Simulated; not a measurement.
# LiF (Fm-3m): V_F-H, q = +1, part 2 of 2

How does the lattice of LiF (Fm-3m) respond to V_F-H at charge +1, and which states lie at the filling edge? The model is a cell of 54 host atoms with 1 F taken out and 1 H put in.

Plane-wave PAW DFT, PBEsol; relaxation and single points of a defect supercell at fixed charge in a uniform background.

So far. Step 2 (Relaxing the atoms, PBEsol): Neighbours of the added atoms: H54: Li46 2.20, Li50 2.21, Li44 2.21 Å.

## 3. Single point

Level of this step: plane-wave PAW DFT, PBEsol; single point of a charged defect supercell on the structure relaxed with PBEsol; PAW set soft_1.

Defect states can disperse in a cell of this size, so the energy is taken again at a 2×2×2 shifted mesh, on the relaxed structure. This run also reports how far each state near the gap is spread, and the spin density at the nuclei.

The sampling is now a 2×2×2 shifted mesh.

File qp1_M1.point/input.yaml:

```yaml
crystal:
  checkpoint: "../qp1_M1.relax.run"
  host: checkpoint
total_charge: 1
basis:
  ecutwfc: 420
  xc_grid: 2
hamiltonian:
  xc: pbesol
  pseudopotentials: { kind: paw, paw: { folder: soft_1 }, xc_functional: pbe }
kpoints:
  mp_grid: { grid: [2, 2, 2], shift: [0.5, 0.5, 0.5] }
magnetization:
  spin_polarized: true
  initial_magnetization: 1
  spin_locking: { lock_magnetization: hard }
scf:
  occupations: { method: fermi_dirac, width: 0.01 }
  max_iter: 100
output:
  forces: true
  eigenvalues: true
  charged_corrections:
    epsilon: 2.09
    static_epsilon: 9.46
    defect_position: [0.5, 0.5, 0.5]
  eigenstates: { localisation: true }
  populations: true
  efg: {}
checkpoint:
  read: "../qp1_M1.relax.run"
  write: "../qp1_M1.point.run"
  compress: false
  write_wavefunctions: false
  write_every: 100000
```

Started as:

```console
$ dft run input.yaml --threads 4 --pin off --max-ram 7536MiB --backend cpu --events-out ev --progress --plain --runs-dir out
```

Numbers of over 12 decimals in the logs are rounded to 6 here.

Output:

```text
[...]
crystal.checkpoint: the structure is that of <dir>, a `relax` run, at its step 5: its result, under pbesol at a charge of 1 e; 54 atoms read, 0 with a starting moment; crystal.structure_sha256 for this input is
[...]
Crystal: 54 atoms, lattice volume = 434.138 Å³
Basis set: ecut = 420 eV, 8441 PW (Γ), exchange–correlation on 120×120×120 points (8 copies of the dense FFT grid, shifted against one another)
Bands: 186, of which v1, the nominal top of the filled ones, is band 132 counted from 1 (131 counted from 0)
Symmetry: 1 space group operations
[...]
k-points: 4 of 8 (time reversal used)
[...]
Starting moments: Σ|m| = 1 μB on 54 of 54 sites; this step starts from the density that it was given
[...]
SCF iter   7: F=-26393.013429 eV  HF=-26393.013429 eV  |F-HF|=8.33e-9  |Δ(HF+E_count)|=   3.92e-8  Δρ=7.66e-7 (↑7.46e-7 ↓7.66e-7)  dr2=8.66e-9  dr2_m=5.54e-10  M=1.000 μB ∫|m|=1.032 μB  ethr=3.80e-11  ⟨swp⟩=16.2  Hψ=7243  notcnv=0
SCF 1 converged in 7 iterations: F = -26393.013429 eV  dr2 = 8.66e-9
[...]
SCF converged after 7 iterations
Stability checked in part: among states of this total moment the steps that led to this state did not find it unstable. No probe was made; neither looks for a lower state of another moment (fixed_total_moment; see scf.lower_state_search)
Magnetization: 1.0000 μB (132.0000 up, 131.0000 down)
Absolute magnetization: 1.0309 μB (∫|ρ↑−ρ↓|, with the PAW one-centre terms)
[...]
Per-site moments (μB) at R_I (Å): [(1.2713478660109094e-5, 0.813913), (0.000381876, 0.824506), (0.00012207, 0.824539), [... 51 left out ...]
Free energy (F): -26393.013429 eV
[...]
Internal energy: -26393.013429 eV  (E = F + TS)
E sigma→0 (E₀):  -26393.013429 eV
Fermi energy:    2.253401 (↑ 5.588014, ↓ 2.235034) eV
[...]
--- Forces (eV/Å), atoms counted from 1 ---
  atom   1  Li    -0.00238671    -0.00432741     0.00086388
  atom   2  F     -0.00053691     0.00212930     0.00196656
  [... 7 atoms left out ...]
  atom  10  F      0.00014300    -0.00009748     0.00028982
  [... 15 atoms left out ...]
  atom  26  F      0.00064639    -0.00307104     0.00099484
  [... 1 atom left out ...]
  atom  28  Li     0.00053634    -0.00065330     0.01282293
  [... 2 atoms left out ...]
  atom  31  F      0.00089400     0.00036003     0.00110563
  atom  32  Li     0.00318037     0.01439053    -0.00381006
  [... 1 atom left out ...]
  atom  34  Li    -0.01069316     0.00149044     0.00020785
  [... 9 atoms left out ...]
  atom  44  Li     0.01547606    -0.00080231     0.00070295
  [... 1 atom left out ...]
  atom  46  Li     0.00025846    -0.01333644     0.00198507
  [... 3 atoms left out ...]
  atom  50  Li     0.00050656     0.00462605    -0.01548446
  [... 3 atoms left out ...]
  atom  54  H      0.00006489    -0.00449629    -0.00018410
  max |Σ_I F_I| component: 7.38e-7 eV/Å
--- PAW observables at the nuclei: V_zz in 10²¹ V/m², potentials from the cell's mean, atoms counted from 1 ---
  [... 18 lines on atoms farther from the defect left out ...]
  atom  10  F  V_zz =    -1.008505   η = 0.9174   by run symmetry: allowed
            electrostatic potential = -734.538690 V   contact ρ = 3115.074878 e/Å³   contact ρ_s (e/Å³): all electrons +0.030450, valence +0.055251
  [... 30 lines on atoms farther from the defect left out ...]
  atom  26  F  V_zz =    -1.008481   η = 0.9116   by run symmetry: allowed
[...]
atom  28  Li V_zz =    +0.112146   η = 0.0049   by run symmetry: allowed
[...]
atom  31  F  V_zz =    -1.003115   η = 0.9087   by run symmetry: allowed
[...]
atom  32  Li V_zz =    +0.112333   η = 0.0018   by run symmetry: allowed
[...]
atom  34  Li V_zz =    +0.112180   η = 0.0021   by run symmetry: allowed
[...]
atom  44  Li V_zz =    +0.111789   η = 0.0074   by run symmetry: allowed
[...]
atom  46  Li V_zz =    +0.111660   η = 0.0024   by run symmetry: allowed
[...]
atom  50  Li V_zz =    +0.111836   η = 0.0056   by run symmetry: allowed
[...]
atom  54  H  V_zz =    -0.000450   η = 0.9026   by run symmetry: allowed
[...]
--- Charged-cell corrections in eV (Makov–Payne, q = +1.000 e, ε = 2.090 of the electrons, 9.460 with the ions) ---
[...]
E_corr1          = +1.314032  (monopole, q²α_M/2εL)
  F Makov-Payne    = n/a  (the rows are of the electrons' constant alone; dft place-levels tells what screens the charge)
[...]
--- Band table (eV; the first three rows and the last of 8) ---
[...]
[... further k-points left out ...]
--- Löwdin populations: 54 sites ---
  site symbol       q [e]    m [muB]
     0     Li      2.2163     0.0003
     1      F      7.7153     0.0005
  [... 7 atoms left out ...]
     9      F      7.7092     0.0123
  [... 15 atoms left out ...]
    25      F      7.7093     0.0123
  [... 1 atom left out ...]
    27     Li      2.2223     0.0070
  [... 2 atoms left out ...]
    30      F      7.7093     0.0122
    31     Li      2.2222     0.0070
  [... 1 atom left out ...]
    33     Li      2.2223     0.0070
  [... 9 atoms left out ...]
    43     Li      2.2223     0.0070
  [... 1 atom left out ...]
    45     Li      2.2224     0.0070
  [... 3 atoms left out ...]
    49     Li      2.2223     0.0070
  [... 3 atoms left out ...]
    53      H      0.9844     0.8031
  spilling = 0.005897 (of n_electrons = 263.000000)
```

Wall time 48 s (4 threads of Arm Neoverse V2, shared host); peak memory 1.9 GiB; 3 min of CPU time.

Under PBEsol at a 2×2×2 shifted mesh the largest force component on this structure is 0.02 eV/Å.

States next to the filling edge at the first k-point, on the run's own zero (eigenstates.tsv). The participation number counts the atoms that a state is spread over, of 54; bands count from 0.

| spin | band | energy (eV) | occupation | participation | largest share on | share |
| --- | --- | --- | --- | --- | --- | --- |
| down | 125 | 0.755 | 1.00 | 20.7 | F53 | 0.08 |
| down | 126 | 0.755 | 1.00 | 20.7 | F51 | 0.07 |
| down | 127 | 0.766 | 1.00 | 24.8 | F20 | 0.06 |
| down | 128 | 0.766 | 1.00 | 24.8 | F4 | 0.06 |
| down | 129 | 0.854 | 1.00 | 24.9 | F35 | 0.07 |
| down | 130 | 0.854 | 1.00 | 25.0 | F47 | 0.06 |
| down | 131 | 3.602 | 0.00 | 2.1 | H54 | 0.68 |
| down | 132 | 10.361 | 0.00 | 52.1 | Li15 | 0.02 |
| down | 133 | 11.082 | 0.00 | 46.8 | H54 | 0.06 |
| down | 134 | 11.420 | 0.00 | 33.4 | H54 | 0.10 |
| down | 135 | 11.420 | 0.00 | 33.3 | H54 | 0.10 |
| up | 126 | 0.747 | 1.00 | 20.6 | F53 | 0.09 |
| up | 127 | 0.758 | 1.00 | 21.2 | F20 | 0.09 |
| up | 128 | 0.759 | 1.00 | 21.2 | F4 | 0.08 |
| up | 129 | 0.785 | 1.00 | 12.0 | H54 | 0.24 |
| up | 130 | 0.848 | 1.00 | 24.4 | F35 | 0.07 |
| up | 131 | 0.848 | 1.00 | 24.4 | F47 | 0.07 |
| up | 132 | 10.272 | 0.00 | 49.7 | H54 | 0.04 |
| up | 133 | 10.875 | 0.00 | 29.6 | H54 | 0.13 |
| up | 134 | 11.064 | 0.00 | 13.8 | H54 | 0.21 |
| up | 135 | 11.064 | 0.00 | 13.8 | H54 | 0.21 |
| up | 136 | 11.540 | 0.00 | 48.0 | H54 | 0.04 |

Under PBEsol at the first k-point of a 2×2×2 shifted mesh, the highest filled state is spin down, spread over 25 of 54 atoms, and the lowest empty one, 2.75 eV above it, is spin down, spread over 2 of 54 atoms.

Valence electrons by atom (Löwdin), nearest atoms first, with the excess over far atoms of the same element, which can also hold differences between inequivalent host sites (the log counts sites from 0):

| atom | distance from the centre (Å) | electrons | excess |
| --- | --- | --- | --- |
| H54 | 0.01 | 0.984 | - |
| Li32 | 2.20 | 2.222 | 0.005 |
| Li28 | 2.20 | 2.222 | 0.005 |
| Li44 | 2.20 | 2.222 | 0.005 |
| Li34 | 2.21 | 2.222 | 0.005 |
| Li50 | 2.21 | 2.222 | 0.005 |
| Li46 | 2.21 | 2.222 | 0.005 |
| F26 | 2.78 | 7.709 | -0.008 |

The largest moments in the atoms' spheres: H54 0.66, F45 0.01, F29 0.01, F39 0.01, F24 0.01, F33 0.01 μB.

Isotropic hyperfine couplings from the contact spin densities (Fermi contact term with core polarisation, no dipolar part), the largest:

| atom | isotope | distance from the centre (Å) | contact spin density (e/Å³) | A (MHz) |
| --- | --- | --- | --- | --- |
| H54 | 1H | 0.01 | 1.98 | 1312.9 |
| F45 | 19F | 2.79 | 0.0319 | 19.9 |
| F24 | 19F | 2.78 | 0.0317 | 19.8 |
| F39 | 19F | 2.79 | 0.0317 | 19.7 |
| F29 | 19F | 2.79 | 0.0316 | 19.7 |
| F43 | 19F | 2.78 | 0.0311 | 19.4 |
| F12 | 19F | 2.78 | 0.0310 | 19.3 |
| F33 | 19F | 2.78 | 0.0310 | 19.3 |
| F22 | 19F | 2.78 | 0.0310 | 19.3 |
| F26 | 19F | 2.78 | 0.0307 | 19.1 |

From the caveats of place-levels on the PBEsol run of this state at a 2×2×2 shifted mesh, each cut to its opening words:

- charge +1 (1 μB): its alignment with the host at atomic sites is doubtful: the cell is too small to show whether the defect's potential has decayed: take a larger one

## 4. Outcome

```json
{
 "charge": "+1",
 "total moment": "1.00 μB, locked in the input",
 "energy gained in the first finished relaxation of this state as set up": "1.49 eV, from the start as set up",
 "largest displacement from the places given at the start": "0.32 Å",
 "atoms nearest to the centre": "H 0.01, Li 2.20, Li 2.20, Li 2.20, Li 2.21, Li 2.21, Li 2.21 Å",
 "correction by place-levels, image charge and alignment (PBEsol)": "0.16 eV",
 "highest filled state at the first k-point": "spin down, spread over 25 of 54 atoms",
 "lowest empty state at the first k-point": "2.75 eV above it, spin down, spread over 2 of 54 atoms",
 "largest moment in an atom's sphere": "0.66 μB on H54",
 "largest contact hyperfine coupling": "1313 MHz (1H, H54)"
}
```

In words: At charge +1 the cell relaxes by 1.49 eV from its start (a figure that depends in part on that start) in its first finished relaxation; after the last one (PBEsol) atoms stand up to 0.32 Å from the places given at the start; at the first k-point the highest filled state is spread over 25 of 54 atoms and the lowest empty one lies 2.75 eV above it. place-levels (PBEsol) holds charge +1 at 1 μB, and puts (+1/0) at 1.90 eV above the valence top, with a gap of 9.06 eV. The energy fell by 1.494 eV from the randomly displaced start; against the sites as typed, H54 ends farthest off, by 0.32 Å, once the mean shift is taken out. Against a neutral run at the same places, place-levels reads the difference in charge as narrow (0.53 Å where it is widest against the cell, wide from 1.20 Å); the carrier so read can be that of either run. What this leaves open: the images are only 8.5 Å apart; PBEsol makes the gap too small and tends to spread out bound carriers.

[Logs are printed without paths, hosts, clocks, repeated set-up lines and the standing remarks that a program may print on its own settings, such as how far it seeks lower states.]

[Hosts, paths, dates, database ids (printed as entryN), source tags and the programs' standing remarks are cut or masked in the printed files.]

[A defect's name tells the site on which it was built; relaxed atoms can leave that site.]

[For some hosts the program warned that the k-mesh of the response run may be too coarse for force constants and the static dielectric constant; such warnings are not shown here.]
